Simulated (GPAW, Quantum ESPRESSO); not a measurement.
# O K ELNES/XANES of NaHO (Cmcm) from DFT, part 2 of 6

Do two independent programs agree on the O K edge of NaHO (Cmcm)? The same cell and functional are run with XSpectra and with GPAW.

Quantum ESPRESSO 7.5 and GPAW 26.7.0; core-hole supercells, plane-wave PAW LDA.

So far. Step 2 (Ground state of the crystal (Quantum ESPRESSO)): The mesh shows a gap of 2.89 eV, so the hole is first treated in a charged cell, without the excited electron. Step 3 (Spectrum without a core hole, O atom 3 (Quantum …): Main maxima below 24 eV (height): 3.1 eV (0.89), 6.4 eV (1.85), 7.6 eV (2.00), 13.7 eV (1.40), 15.0 eV (1.17), 18.6 eV (1.23) and 21.1 eV (1.09). A K edge sees empty p states on the absorber.

### Step 6. The atom with a core hole (Quantum ESPRESSO)

Level of this step: all-electron atom with a core hole and its PAW potential, LDA, scalar-relativistic (Quantum ESPRESSO).

The frozen core must hold the hole, so the absorber gets a data set of its own.

O.lda-n-kjpaw-1sch.ld1.in reads:

```
&input
   title='O', zed=8., rel=1, iswitch=3, dft='PZ',
   config='1s1 2s2 2p5'
/
&inputp
   file_pseudopw='O.lda-n-kjpaw-1sch.UPF', author='',
   lpaw=.true.,
   pseudotype=3,
   lloc=-1,
   rcloc=1.1,
   which_augfun='PSQ',
   rmatch_augfun_nc=.true.,
   nlcc=.true.,
   new_core_ps=.true.,
   rcore=0.7,
   tm=.true.,
   zval=7,
   lgipaw_reconstruction=.true., use_paw_as_gipaw=.true.
/
4
2S  1  0  2.00  0.00  1.00  1.30  0.0
2S  1  0  0.00  1.00  1.00  1.30  0.0
2P  2  1  5.00  0.00  0.90  1.35  0.0
2P  2  1  0.00  0.05  0.90  1.35  0.0
```

Started as:

```sh
> ld1.x < O.lda-n-kjpaw-1sch.ld1.in > O.lda-n-kjpaw-1sch.ld1.out
```

The program printed:

```text
     [... banner and references ...]
PAW data will be used for GIPAW calculation
     --------------------------- All-electron run ----------------------------

     O
     scalar relativistic calculation

     atomic number is  8.00
     dft =PZ   lsd =0 sic =0 latt =0  beta=0.20 tr2=1.0E-14
     Exchange-correlation= PZ
                           (   1   1   0   0   0   0   0)
     mesh =1095 r(mesh) =  99.04343 a.u. xmin = -7.00 dx = 0.01250
     1 Ry =  13.60569312 eV, c = 137.03599908

     n l     nl                  e(Ry)          e(Ha)          e(eV)
     1 0     1S 1( 1.00)       -41.9355       -20.9678      -570.5619
     2 0     2S 1( 2.00)        -1.9275        -0.9637       -26.2246
     2 1     2P 1( 5.00)        -0.8665        -0.4332       -11.7888

     final scf error:  4.0E-15 reached in  24 iterations

     Etot =    -110.050736 Ry,     -55.025368 Ha,   -1497.316544 eV

     Ekin =     109.503055 Ry,      54.751527 Ha,    1489.864957 eV
     Encl =    -270.735536 Ry,    -135.367768 Ha,   -3683.544616 eV
     Eh   =      63.959833 Ry,      31.979916 Ha,     870.217855 eV
     Exc  =     -12.778088 Ry,      -6.389044 Ha,    -173.854739 eV

     normalization and overlap integrals

     s(1S/1S) =  1.000000  <r> =   0.1934  <r2> =    0.0503  r(max) =   0.1266
     s(1S/2S) = -0.000240
     s(2S/2S) =  1.000000  <r> =   1.0741  <r2> =    1.4086  r(max) =   0.8151
     s(2P/2P) =  1.000000  <r> =   1.0981  <r2> =    1.6070  r(max) =   0.7104

     ------------------------ End of All-electron run ------------------------

     --------------------- Generating PAW atomic setup --------------------

      Generating local potential from pseudized AE potential:
      Matching radius rcloc =   1.1000

[...]
(   1   1   0   0   0   0   0)
     mesh =1095 r(mesh) =  99.04343 a.u. xmin = -7.00 dx = 0.01250
     1 Ry =  13.60569312 eV, c = 137.03599908

     n l     nl                  e(Ry)          e(Ha)          e(eV)
[...]
final scf error:  4.0E-15 reached in  24 iterations

     Etot =    -110.050736 Ry,     -55.025368 Ha,   -1497.316544 eV

     Ekin =     109.503055 Ry,      54.751527 Ha,    1489.864957 eV
     Encl =    -270.735536 Ry,    -135.367768 Ha,   -3683.544616 eV
     Eh   =      63.959833 Ry,      31.979916 Ha,     870.217855 eV
     Exc  =     -12.778088 Ry,      -6.389044 Ha,    -173.854739 eV

     normalization and overlap integrals

     s(1S/1S) =  1.000000  <r> =   0.1934  <r2> =    0.0503  r(max) =   0.1266
     s(1S/2S) = -0.000240
     s(2S/2S) =  1.000000  <r> =   1.0741  <r2> =    1.4086  r(max) =   0.8151
     s(2P/2P) =  1.000000  <r> =   1.0981  <r2> =    1.6070  r(max) =   0.7104

     ------------------------ End of All-electron run ------------------------

     ---------------------- Testing the pseudopotential ----------------------

     O
     scalar relativistic calculation

     atomic number is  8.00   valence charge is  7.00
     dft = SLA  PZ   NOGX NOGC   lsd =0 sic =0 latt =0  beta=0.20 tr2=1.0E-14
     mesh =1095 r(mesh) =  99.04343 xmin = -7.00 dx = 0.01250

     n l     nl             e AE (Ry)        e PS (Ry)    De AE-PS (Ry)
     1 0     2S   1( 2.00)       -1.92747       -1.92748        0.00000
     2 1     2P   1( 5.00)       -0.86646       -0.86647        0.00001

     eps = 5.7E-18  iter =  4

     Etot =    -110.050736 Ry,     -55.025368 Ha,   -1497.316544 eV
     Etotps =   -50.907907 Ry,     -25.453954 Ha,    -692.637362 eV

     Ekin =      48.297585 Ry,      24.148792 Ha,     657.122117 eV
     Encl =    -128.150435 Ry,     -64.075217 Ha,   -1743.575486 eV
     Ehrt =      41.723026 Ry,      20.861513 Ha,     567.670689 eV
     Ecxc =     -12.778083 Ry,      -6.389042 Ha,    -173.854681 eV
     (Ecc =      -0.066544 Ry,      -0.033272 Ha,      -0.905381 eV)

     ---------------------- End of pseudopotential test ----------------------
```

The job ended after 0.56 s (1 MPI rank of Arm Neoverse V2, shared host; peak memory 0.16 GiB).

Removing the core electron and adding it to the valence shell costs the free atom 530.6 eV.

### Step 7. Supercell with FCH, O atom 3 (Quantum ESPRESSO)

The holes are 4.8 Å apart. The excited electron is left out and a uniform background balances the charge.

scf.in reads:

```
&control
   calculation='scf', prefix='x', pseudo_dir='../pp', outdir='tmp', tprnfor=.true.
/
&system
   ibrav=0, nat=12, ntyp=4, nbnd=36
   ecutwfc=62, ecutrho=360
   occupations='fixed'
   tot_charge=1
/
&electrons
   conv_thr=1.2e-07, electron_maxstep=120
   mixing_beta=0.5
/
ATOMIC_SPECIES
Na 1.0 Na.lda-spnl-kjpaw.UPF
O0 1.0 O.lda-n-kjpaw-1sch.UPF
O 1.0 O.lda-n-kjpaw.UPF
H 1.0 H.lda-n-kjpaw.UPF
CELL_PARAMETERS angstrom
  3.36858739 0.00000000 3.35314460
  -3.36858739 0.00000000 3.35314460
  1.68429369 -5.45125842 0.00000000
ATOMIC_POSITIONS crystal
Na   0.29465550 0.95534450 0.32137800
Na   0.79465550 0.45534450 0.32137800
Na   0.70534450 0.04465550 0.67862200
Na   0.20534450 0.54465550 0.67862200
O0   0.80976282 0.94023718 0.26094870
O    0.30976282 0.44023717 0.26094870
O    0.19023718 0.05976282 0.73905130
O    0.69023718 0.55976282 0.73905130
H    0.14597817 0.10402183 0.91608732
H    0.64597817 0.60402183 0.91608732
H    0.85402183 0.89597817 0.08391268
H    0.35402183 0.39597817 0.08391268
K_POINTS automatic
4 4 4 0 0 0
```

Started as:

```sh
> OMP_NUM_THREADS=1 mpirun --oversubscribe --bind-to none -np 4 pw.x -nk 4 -in scf.in > scf.out
```

The program printed:

```text
     [... banner and references ...]
[banner, memory and clock lines left out]
using ibrav=0 with symmetry is DISCOURAGED, use correct ibrav instead

     G-vector sticks info

     bravais-lattice index     =            0
     lattice parameter (alat)  =       8.9819  a.u.
     unit-cell volume          =     831.0429 (a.u.)^3
     number of atoms/cell      =           12
     number of atomic types    =            4
     number of electrons       =        64.00
     number of Kohn-Sham states=           36
     kinetic-energy cutoff     =      62.0000  Ry
     charge density cutoff     =     360.0000  Ry
     scf convergence threshold =      1.2E-07
     mixing beta               =       0.5000
     number of iterations used =            8  plain     mixing
     Exchange-correlation= SLA  PZ   NOGX NOGC
                           (   1   1   0   0   0   0   0)

     celldm(1)=   8.981858  celldm(2)=   0.000000  celldm(3)=   0.000000
     celldm(4)=   0.000000  celldm(5)=   0.000000  celldm(6)=   0.000000

     crystal axes: (cart. coord. in units of alat)
               a(1) = (   0.708729   0.000000   0.705480 )
               a(2) = (  -0.708729   0.000000   0.705480 )
               a(3) = (   0.354365  -1.146910   0.000000 )

     reciprocal axes: (cart. coord. in units 2 pi/alat)
               b(1) = (  0.705488  0.217977  0.708737 )
               b(2) = ( -0.705488 -0.217977  0.708737 )
               b(3) = (  0.000000 -0.871908  0.000000 )

     PseudoPot. #1 for Na:     Pseudo is Projector augmented-wave + core cor, Zval =  9.0

     ../pp/O.lda-n-kjpaw-1sch.UPF
     Pseudo is Projector augmented-wave + core cor, Zval =  7.0
     Shape of augmentation charge: PSQ
[...]
Davidson diagonalization with overlap
     ethr =  3.54E-10,  avg # of iterations =  3.7

     total energy              =    -609.91043774 Ry
     estimated scf accuracy    <       0.00000015 Ry

     iteration # 13     ecut=    62.00 Ry     beta= 0.50
     Davidson diagonalization with overlap
     ethr =  2.28E-10,  avg # of iterations =  2.0

     End of self-consistent calculation

          k = 0.0000 0.0000 0.0000 (  6889 PWs)   bands (ev):

   -46.9549 -46.9481 -46.1550 -45.5210 -21.3099 -19.5628 -19.5628 -19.4914
   -19.4786 -19.3918 -19.3897 -18.7872 -18.6288 -18.6206 -18.1338 -18.0217
   -18.0135 -15.0235 -14.5678 -14.5008  -8.1735  -5.0823  -5.0342  -3.0266
    -2.1600  -1.7899   0.8227   0.8983   1.1410   1.1551   1.9986   2.0132
     4.1734   8.8042   9.8168   9.9856

     [... bands of 23 further k-points ...]

     highest occupied, lowest unoccupied level (ev):     2.0395    4.1734

!    total energy              =    -609.91043776 Ry
     total all-electron energy =     -1858.329007 Ry
     estimated scf accuracy    <       0.00000001 Ry

     The total energy is the sum of the following terms:
     one-electron contribution =    -357.95938888 Ry
     hartree contribution      =     208.16918636 Ry
     xc contribution           =     -91.04471744 Ry
     ewald contribution        =    -282.91948073 Ry
     one-center paw contrib.   =     -86.15603706 Ry

     convergence has been achieved in  13 iterations

     Forces acting on atoms (cartesian axes, Ry/au):

     atom    1 type  1   force =     0.00001351   -0.01329288   -0.00039328
     atom    2 type  1   force =     0.00001351   -0.01329288    0.00039328
     atom    3 type  1   force =    -0.00319632   -0.02026396   -0.00000000
[...]
atom   11 type  4   force =     0.00043078    0.02241005    0.00000000
     atom   12 type  4   force =    -0.00023710    0.03635087   -0.00000000

     Total force =     0.081839     Total SCF correction =     0.000142

     XML data file, charge density, pseudopotentials, collected wavefunctions
```

The job ended after 33 s (4 MPI ranks; peak memory 0.13 GiB; 2.2 min of CPU time).

Energy with the hole: -25283.854 eV, cores included.

(Continued in part 3 of 6.)

[Banner, clock and machine lines of the logs are left out without a mark of their own.]

[Logs are printed without paths, hosts, clocks, repeated set-up lines and the standing remarks that a program may print on its own settings, such as how far it seeks lower states.]

[Hosts, paths, dates, database ids (printed as entryN), source tags and the programs' standing remarks are cut or masked in the printed files.]

[Lists of maxima count a maximum above −3 eV only where it reaches 4 % of the highest in the window and stands out from its surroundings by 2 % of it (1.5 % where it reaches 55 %); shoulders and weaker maxima are passed over, and of the rest the first, up to two pre-edge ones and the few strongest are named.]
